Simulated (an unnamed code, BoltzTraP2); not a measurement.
# BAs: band edges, effective masses and transport

How do electrons and holes move in BAs? Find the band edges, their curvature and the transport coefficients against doping.

Calculated with the unnamed code; DFT LDA, scalar-relativistic, plane waves, PAW.

Report form: the programs' logs are mostly left out.

## 1. Starting point

Symmetry: P6_3mc, No. 186, hexagonal system. The conventional cell has a = 3.391 Å, b = 3.391 Å, c = 5.610 Å, α = 90.00°, β = 90.00°, γ = 120.00°. Nearest to B lie 4 As at 2.08 to 2.10 Å. Nearest to As lie 4 B at 2.08 to 2.10 Å. Farther neighbours are not listed.

## 2. A first look on a coarse mesh

A cheap first run: it tells metal from semiconductor and sets the mesh and the occupations of what follows.

The input, input.yaml:

```yaml
crystal:
  lattice:
    - [3.390934, 0.0, 0.0]
    - [-1.695467, 2.936635, 0.0]
    - [0.0, 0.0, 5.609546]
  atoms:
    - { symbol: B, position: [0.333333, 0.666667, 0.374676] }
    - { symbol: B, position: [0.666667, 0.333333, 0.874676] }
    - { symbol: As, position: [0.333333, 0.666667, 0.000323] }
    - { symbol: As, position: [0.666667, 0.333333, 0.500323] }
kpoints:
  mp_grid: { grid: [6, 6, 4] }
hamiltonian:
  xc: lda
scf:
  occupations: { method: gaussian, width: 0.1 }
output:
  forces: true
  stress: true
  eigenvalues: true
```

On the command line:

```console
> dft run input.yaml --threads 2 --pin off --max-ram 5120MiB --backend cpu --events-out ev --progress --plain --runs-dir out
```

Elapsed: 0.84 s, on 2 threads of Intel Xeon 6975P-C (Granite Rapids), shared host; peak memory 0.35 GiB.

A gap read on the k-mesh alone can miss the band edges.

Numbers from this step:

* free energy: -9846.9376 eV
* pressure: -7.114 GPa
* energy per atom: -2461.7344 eV
* volume per atom: 13.96 Å³
* VBM k: 0, 0, 0
* CBM k: 0, -0.5, 0
* gap on the ground-state mesh: 1.094 eV
* direct gap on the ground-state mesh: 2.024 eV

The cell starts stretched (-7.1 GPa), and the mesh shows a gap of 1.09 eV.

## 3. Relaxing the structure

Gaps and masses hang on the geometry, which is therefore relaxed at this level first.

input.yaml, the sections that differ from step 2:

```yaml
kpoints:
  mp_grid: { grid: [9, 9, 6] }
scf:
  occupations: { method: gaussian, width: 0.02 }
output:
  forces: true
  stress: true
  eigenvalues: true
  write_density: true
  write_potential: true
  elf: true
  volumetric_format: npy
relax:
  adjacent_minimum: "off"
  f_tol: 0.005
  max_steps: 80
  cell: { stress_tol: 0.05 }
# crystal, hamiltonian: as in step 2
```

Run time: 14 s. Hardware: 2 threads; peak memory 0.42 GiB.

Step by step:

```csv
step,energy less that of the first step (eV),largest force component (eV/Å),pressure (GPa),volume (Å³)
1,0.0000,0.0118,-7.15,55.86
2,-0.0662,0.0205,-1.79,53.59
3,-0.0704,0.0116,0.18,52.87
4,-0.0704,0.0125,0.04,52.91
5,-0.0705,0.0001,0.00,52.93
6*,-0.0688,0.0001,-0.04,52.93
```

Relaxation steps marked * repeat the geometry before them on a plane-wave basis chosen anew for their cell, so energy and pressure can jump there.

Forces are held to the 12 operations that the run works with; a distortion that breaks them can't arise in this run.

```csv
"conventional cell, symmetrised",before,after,change
a (Å),3.391,3.329,-1.8 %
b (Å),3.391,3.329,-1.8 %
c (Å),5.610,5.514,-1.7 %
volume (Å³/atom),13.96,13.23,-5.2 %
```

Final coordinates:

```cif
data_structure
_symmetry_space_group_name_H-M 'P 1'
_symmetry_Int_Tables_number 1
_cell_length_a 3.3292
_cell_length_b 3.3292
_cell_length_c 5.5141
_cell_angle_alpha 90.000
_cell_angle_beta 90.000
_cell_angle_gamma 120.000
_cell_volume 52.93
loop_
_atom_site_label
_atom_site_type_symbol
_atom_site_fract_x
_atom_site_fract_y
_atom_site_fract_z
_atom_site_occupancy
B1 B 0.33333 0.66667 0.37454 1
B2 B 0.66667 0.33333 0.87454 1
As3 As 0.33333 0.66667 0.00046 1
As4 As 0.66667 0.33333 0.50046 1
```

This step gave:

| Item | Value |
| --- | --- |
| free energy | -9847.0266 eV |
| pressure | -0.03551 GPa |
| energy per atom | -2461.7567 eV |
| volume per atom | 13.23 Å³ |
| CBM k | 0, 0.4444, 0 |
| gap on the ground-state mesh | 1.090 eV |
| direct gap on the ground-state mesh | 2.310 eV |

ELF in the ac plane at fractional y = 0.333, with atoms of B and As within 0.2 Å of it. It is the smooth field of the valence electrons, not physical close to the nuclei.

Ten even steps from '_' (0.00) to '@' (0.89):
```
##********##%%%%%%##==----++##%%%%
%%##******##%%@@%%**::__..--##%%%%
%%**++++**##%%%%##==______..++%%%%
##**++==++**####**--______..==####
++==------==******==::....::++****
==::::..::--==++****************++
::....__..::--++##%%@@@@@@@@%%**==
::..______..--++##%%@@@@@@@@%%**==
::..______..--++##%%@@@@@@%%%%**==
--..____..::==++**####%%%%####**++
==::......--==++******++++******++
++==::::--==++****++--::::==++****
**++==--==++******--......::==****
##**++==++######**--..::::..==**##
####**++**######**==......::==####
%%##**++**##%%####++--::::==**##%%
%%##++++**##%%####**++++++****##%%
##**++==++**######************####
++++======++++****++++++++++++****
====================----------====
::----==----::::::............::::
::--====----::....____________....
::--======--::..______________....
--========----::....________....::
======++======--::::........::::--
++++++++++++++++====--------====++
**++++++++**********++====++******
##****++****##%%%%##++==++**##%%%%
```
Columns run along a (3.3 Å), rows up along c (5.5 Å). Atoms in or near the plane, at fractional coordinates: B at (0.67, 0.87), As at (0.67, 0.50).

Valence density in the ac plane at fractional y = 0.333, with atoms of B and As within 0.2 Å of it. It is the smooth field of the valence electrons, not physical close to the nuclei.

Ten steps, logarithmic in the rise over the least value, from '0' (0 e/Å³) to '9' (31 e/Å³):
```
11111111222222221
11111112222222221
11111111222112221
11101111222112221
10000011122222211
00000001122222111
00000001112222110
00000000112222110
00000001122222110
00000001122332211
00000011234554321
10000012356776421
11000112468997532
11101112479998632
11111112468997532
11111112356776422
11111112234544321
11111111122222211
10000111111111111
00000000000000000
00000000000000000
00000000000000000
00000000000000000
00000000000000000
00111000000000000
11111110000000001
11111111111111111
11111111111111111
```
Columns run along a (3.3 Å), rows up along c (5.5 Å). Atoms in or near the plane, at fractional coordinates: B at (0.67, 0.87), As at (0.67, 0.50).

Electrostatic potential energy in the ac plane at fractional y = 0.333, with atoms of B and As within 0.2 Å of it. With pseudopotentials it is smooth inside the atoms' cores, unlike the true potential.

Ten even steps from '_' (-33 eV) to '@' (16 eV):
```
%%##******##%%%%##++--....--**##%%
%%##########%%##**::________==##%%
%%%%%%%%%%%%%%##++__________::**%%
%%%%%%%%%%%%%%##++__________::**%%
%%@@@@@@@@@@%%%%**::________==##%%
@@@@@@@@@@@@@@%%##++--....--**%%%%
@@@@@@@@@@@@@@%%%%##******##%%%%@@
@@@@@@@@@@@@@@@@%%%%########%%%%@@
@@@@@@@@@@@@@@%%%%####****####%%%%
@@@@@@@@@@@@%%%%##++++++++++**##%%
%%@@@@@@@@@@%%##++==++****++++**##
%%%%@@@@@@%%%%**==**%%@@@@##++++**
%%%%@@@@@@%%##++++%%@@@@@@@@##++**
##%%@@@@%%%%##++++@@@@@@@@@@##++++
%%%%%%%%%%%%##++++%%@@@@@@@@##++**
%%%%%%%%%%%%##**++**%%@@@@##++++**
%%%%%%%%%%%%%%##++==++****++++**##
%%%%%%%%%%%%%%%%##++++====++**##%%
%%%%%%%%%%%%%%%%%%####****##%%%%%%
@@@@%%%%%%@@@@@@%%%%%%%%%%%%%%@@@@
@@@@@@@@@@@@@@@@@@@@@@@@@@@@@@@@@@
@@@@@@@@@@@@@@@@@@@@@@@@@@@@@@@@@@
@@@@@@@@@@@@@@@@@@@@@@@@@@@@@@@@@@
@@%%%%%%%%%%@@@@@@@@@@@@@@@@@@@@@@
%%%%%%%%%%%%%%@@@@@@@@@@@@@@@@@@@@
%%##########%%%%@@@@@@%%%%@@@@@@%%
%%##******##%%%%%%%%%%%%%%%%%%%%%%
####******##%%%%%%##******##%%%%%%
```
Columns run along a (3.3 Å; values clipped at the 3rd and 97th percentile), rows up along c (5.5 Å). Atoms in or near the plane, at fractional coordinates: B at (0.67, 0.87), As at (0.67, 0.50).

## 4. Tight relaxation

The runs that follow take small differences, which need a base closer to rest than an ordinary relaxation gives.

The input, input.yaml:

```yaml
crystal:
  lattice:
    - [3.3292185091, 0.0, 0.0]
    - [-1.6646092545, 2.8831878036, 0.0]
    - [0.0, 0.0, 5.514072399]
  atoms:
    - { symbol: B, position: [0.3333333333, 0.6666666667, 0.3745386439] }
    - { symbol: B, position: [0.6666666667, 0.3333333333, 0.8745386439] }
    - { symbol: As, position: [0.3333333333, 0.6666666667, 0.0004603561] }
    - { symbol: As, position: [0.6666666667, 0.3333333333, 0.5004603561] }
kpoints:
  mp_grid: { grid: [9, 9, 6] }
hamiltonian:
  xc: lda
scf:
  occupations: { method: fixed }
output:
  forces: true
  stress: true
  eigenvalues: true
relax:
  adjacent_minimum: "off"
  f_tol: 0.001
  max_steps: 60
  cell: { stress_tol: 0.01 }
```

It took 7.8 s on 2 threads; peak memory 0.41 GiB; 15 s of CPU time.

Little changed from the start: no atom moved by 0.005 Å and no cell edge by 0.1 %.

Numbers from this step:

| Item | Value |
| --- | --- |
| pressure | 0.002145 GPa |
| direct gap on the ground-state mesh | 2.312 eV |

## 5. Bands over the whole zone

Transport needs the bands over the whole zone. They are solved at fixed density on 21×21×10 points, with empty bands.

The input, input.yaml:

```yaml
crystal:
  lattice:
    - [3.3289308265, 0.0, 0.0]
    - [-1.6644654132, 2.8829386632, 0.0]
    - [0.0, 0.0, 5.5136134845]
  atoms:
    - { symbol: B, position: [0.3333333333, 0.6666666667, 0.3745358752] }
    - { symbol: B, position: [0.6666666667, 0.3333333333, 0.8745358752] }
    - { symbol: As, position: [0.3333333333, 0.6666666667, 0.0004631248] }
    - { symbol: As, position: [0.6666666667, 0.3333333333, 0.5004631248] }
kpoints:
  mp_grid: { grid: [9, 9, 6] }
  band_path:
    path:
      - [[0.0, 0.0, 0.0], [0.5, 0.0, 0.0], [0.33333333, 0.33333333, 0.0], [0.0, 0.0, 0.0], [0.0, 0.0, 0.5], [0.5, 0.0, 0.5], [0.33333333, 0.33333333, 0.5], [0.0, 0.0, 0.5]]
      - [[0.5, 0.0, 0.5], [0.5, 0.0, 0.0]]
      - [[0.33333333, 0.33333333, 0.5], [0.33333333, 0.33333333, 0.0]]
    npoints: 8
hamiltonian:
  xc: lda
scf:
  occupations: { method: gaussian, width: 0.01 }
  n_extra_bands: 10
output:
  eigenvalues: true
  boltztrap: { nscf_kmesh: [21, 21, 10] }
checkpoint:
  read: start.run
  write: ck
  compress: false
  write_wavefunctions: false
  write_every: 100000
```

Elapsed: 10 s, on 2 threads; peak memory 0.46 GiB.

The electronic bands at the labelled points (eV, zero at the Fermi level of the run; v1 is the highest filled band, c1 the lowest empty one):

```csv
point,v4,v3,v2,v1,c1,c2,c3,c4
Γ,-2.69,-0.94,-0.55,-0.55,1.77,2.18,2.18,2.55
halfway,-4.34,-4.05,-2.43,-1.82,1.14,3.39,3.79,3.92
M,-6.89,-4.92,-4.69,-2.66,0.51,3.19,3.61,4.06
halfway,-6.93,-6.04,-4.81,-4.08,1.54,2.80,4.96,5.56
K,-7.87,-5.51,-5.51,-5.27,0.61,5.68,5.68,7.08
halfway,-5.37,-4.62,-2.80,-2.66,2.48,2.95,3.79,4.19
Γ,-2.69,-0.94,-0.55,-0.55,1.77,2.18,2.18,2.55
halfway,-2.46,-2.46,-1.02,-1.02,1.94,2.67,2.67,2.93
A,-1.85,-1.85,-1.85,-1.85,2.43,2.43,3.65,3.65
halfway,-4.55,-4.55,-3.16,-3.16,1.81,1.81,4.47,4.47
L,-4.01,-4.01,-3.95,-3.95,1.20,1.20,2.19,2.19
halfway,-5.67,-5.67,-3.62,-3.62,1.98,1.98,3.70,3.70
H,-6.87,-6.87,-3.45,-3.45,2.24,2.24,4.27,4.27
halfway,-4.47,-4.47,-4.16,-4.16,2.94,2.94,4.29,4.29
A,-1.85,-1.85,-1.85,-1.85,2.43,2.43,3.65,3.65
jump to L,-4.01,-4.01,-3.95,-3.95,1.20,1.20,2.19,2.19
halfway,-5.74,-4.68,-3.89,-3.14,0.75,1.63,3.08,4.37
M,-6.89,-4.92,-4.69,-2.66,0.51,3.19,3.61,4.06
jump to H,-6.87,-6.87,-3.45,-3.45,2.24,2.24,4.27,4.27
halfway,-7.61,-5.86,-4.47,-4.47,1.74,3.76,3.76,6.71
K,-7.87,-5.51,-5.51,-5.27,0.61,5.68,5.68,7.08
```

On this path the gap is indirect, 1.05 eV, with the valence top at Γ and the conduction bottom at M. The least direct gap is 2.31 eV.

## 6. Locating the extrema

An extremum need not lie on a mesh point. Small steps around each candidate give slope and curvature, and a Newton step moves towards the true extremum.

input.yaml, the sections that differ from step 5:

```yaml
kpoints:
  mp_grid: { grid: [9, 9, 6] }
output:
  eigenvalues: true
  eigenstates:
    kpoints:
      - [0.0, 0.476190476, 0.0]
      - [0.02749287, 0.462444041, 0.0]
      - [0.0, 0.5, 0.0]
      - [0.0, 0.476190476, 0.045535659]
      - [0.019440395, 0.483306155, 0.0]
      - [0.019440395, 0.449634403, 0.0]
      - [0.019440395, 0.466470279, 0.032198573]
      - [0.019440395, 0.466470279, -0.032198573]
      - [0.0, 0.493026352, 0.032198573]
      - [0.0, 0.493026352, -0.032198573]
      - [-0.02749287, 0.489936911, 0.0]
      - [0.0, 0.452380952, 0.0]
      - [0.0, 0.476190476, -0.045535659]
      - [-0.019440395, 0.469074798, 0.0]
      - [-0.019440395, 0.502746549, 0.0]
      - [-0.019440395, 0.485910674, -0.032198573]
      - [-0.019440395, 0.485910674, 0.032198573]
      - [0.0, 0.4593546, -0.032198573]
      - [0.0, 0.4593546, 0.032198573]
# crystal, hamiltonian, scf, checkpoint: as in step 5
```

The job ended after 2.6 s (2 threads; peak memory 0.4 GiB; 4.8 s of CPU time).

## 7. Search between mesh points

input.yaml, the sections that differ from step 6:

```yaml
output:
  eigenvalues: true
  eigenstates:
    kpoints:
      - [0.0, 0.500006619, 0.0]
      - [0.00916429, 0.495424474, 0.0]
      - [0.0, 0.507943127, 0.0]
      - [0.0, 0.500006619, 0.015178553]
      - [0.006480132, 0.502378512, 0.0]
      - [0.006480132, 0.491154595, 0.0]
      - [0.006480132, 0.496766553, 0.010732858]
      - [0.006480132, 0.496766553, -0.010732858]
      - [0.0, 0.505618578, 0.010732858]
      - [0.0, 0.505618578, -0.010732858]
      - [-0.00916429, 0.504588764, 0.0]
      - [0.0, 0.492070111, 0.0]
      - [0.0, 0.500006619, -0.015178553]
      - [-0.006480132, 0.497634726, 0.0]
      - [-0.006480132, 0.508858644, 0.0]
      - [-0.006480132, 0.503246685, -0.010732858]
      - [-0.006480132, 0.503246685, 0.010732858]
      - [0.0, 0.494394661, -0.010732858]
      - [0.0, 0.494394661, 0.010732858]
# crystal, kpoints, hamiltonian, scf, checkpoint: as in step 6
```

Wall time 2.4 s (2 threads); peak memory 0.4 GiB.

## 8. Effective masses

The curvature is taken from levels at small steps around each extremum, in 13 directions and at two step lengths.

input.yaml, the sections that differ from step 7:

```yaml
output:
  eigenvalues: true
  eigenstates:
    kpoints:
      - [0.0, 0.500000012, 0.0]
      - [0.004238526, 0.497880749, 0.0]
      - [0.0, 0.503670684, 0.0]
      - [0.0, 0.500000012, 0.007020151]
      - [0.002997091, 0.501097023, 0.0]
      - [0.002997091, 0.49590591, 0.0]
      - [0.002997091, 0.498501467, 0.004963996]
      - [0.002997091, 0.498501467, -0.004963996]
      [... 151 more points cut here ...]
# crystal, kpoints, hamiltonian, scf, checkpoint: as in step 7
```

Elapsed: 5.5 s, on 2 threads; peak memory 0.4 GiB; 11 s of CPU time.

This step gave:

- gap: 1.051 eV
- least direct gap at the extrema: 2.312 eV

Principal masses from central differences at 0.008 and 0.03 1/Å; none where several bands meet, where no mass tensor could be fitted or where the gap at the point is too small for a parabola. Band extrema:

```csv
band,point,k1,k2,k3,valleys in the zone,degeneracy,E - E_VBM (eV),direct gap there (eV),m1 (m_e),m2 (m_e),m3 (m_e),DOS mass of one valley (m_e),conductivity mass (m_e),non-parabolicity (1/eV)
conduction,M,0,-0.5,0,3,1,1.051,3.166,0.123,1.22,1.41,0.597,0.311,-
conduction,K,0.3333,0.3333,0,2,1,1.158,5.879,0.245,0.42,0.42,0.351,0.339,-
valence,Γ,0,0,0,1,2,0,2.312,-,-,-,-,-,-
```

Cartesian directions of the cell. Directional masses, by row:

```csv
band,point,branch from the edge,offset from the edge (eV),m along 100 (m_e),m along 010 (m_e),m along 001 (m_e),m along 110 (m_e),m along 101 (m_e),m along 011 (m_e),m along 111 (m_e)
conduction,M,1,0,0.123,1.41,1.22,0.227,0.224,1.31,0.311
conduction,K,1,0,0.42,0.42,0.245,0.42,0.309,0.309,0.339
valence,Γ,1,0,0.53,0.53,0.524,0.53,0.527,0.527,0.528
valence,Γ,2,0,0.164,0.164,0.524,0.164,0.25,0.25,0.213
```

Band alignment, in eV, zero at the valence-band maximum:

```csv
,energy (eV)
conduction M,1.05
conduction K,1.16
valence Γ,0.00
valence Γ,0.00
```

The refined gap is 1.051 eV, 39 meV under the value on the ground-state mesh, which misses an extremum.

[end of part 1 of 2]

[Launcher and loader lines and one remark on files are left out of these logs.]

[Logs are printed without paths, hosts, clocks, repeated set-up lines and the standing remarks that a program may print on its own settings, such as how far it seeks lower states.]

[Hosts, paths, dates, database ids (printed as entryN), source tags and the programs' standing remarks are cut or masked in the printed files.]
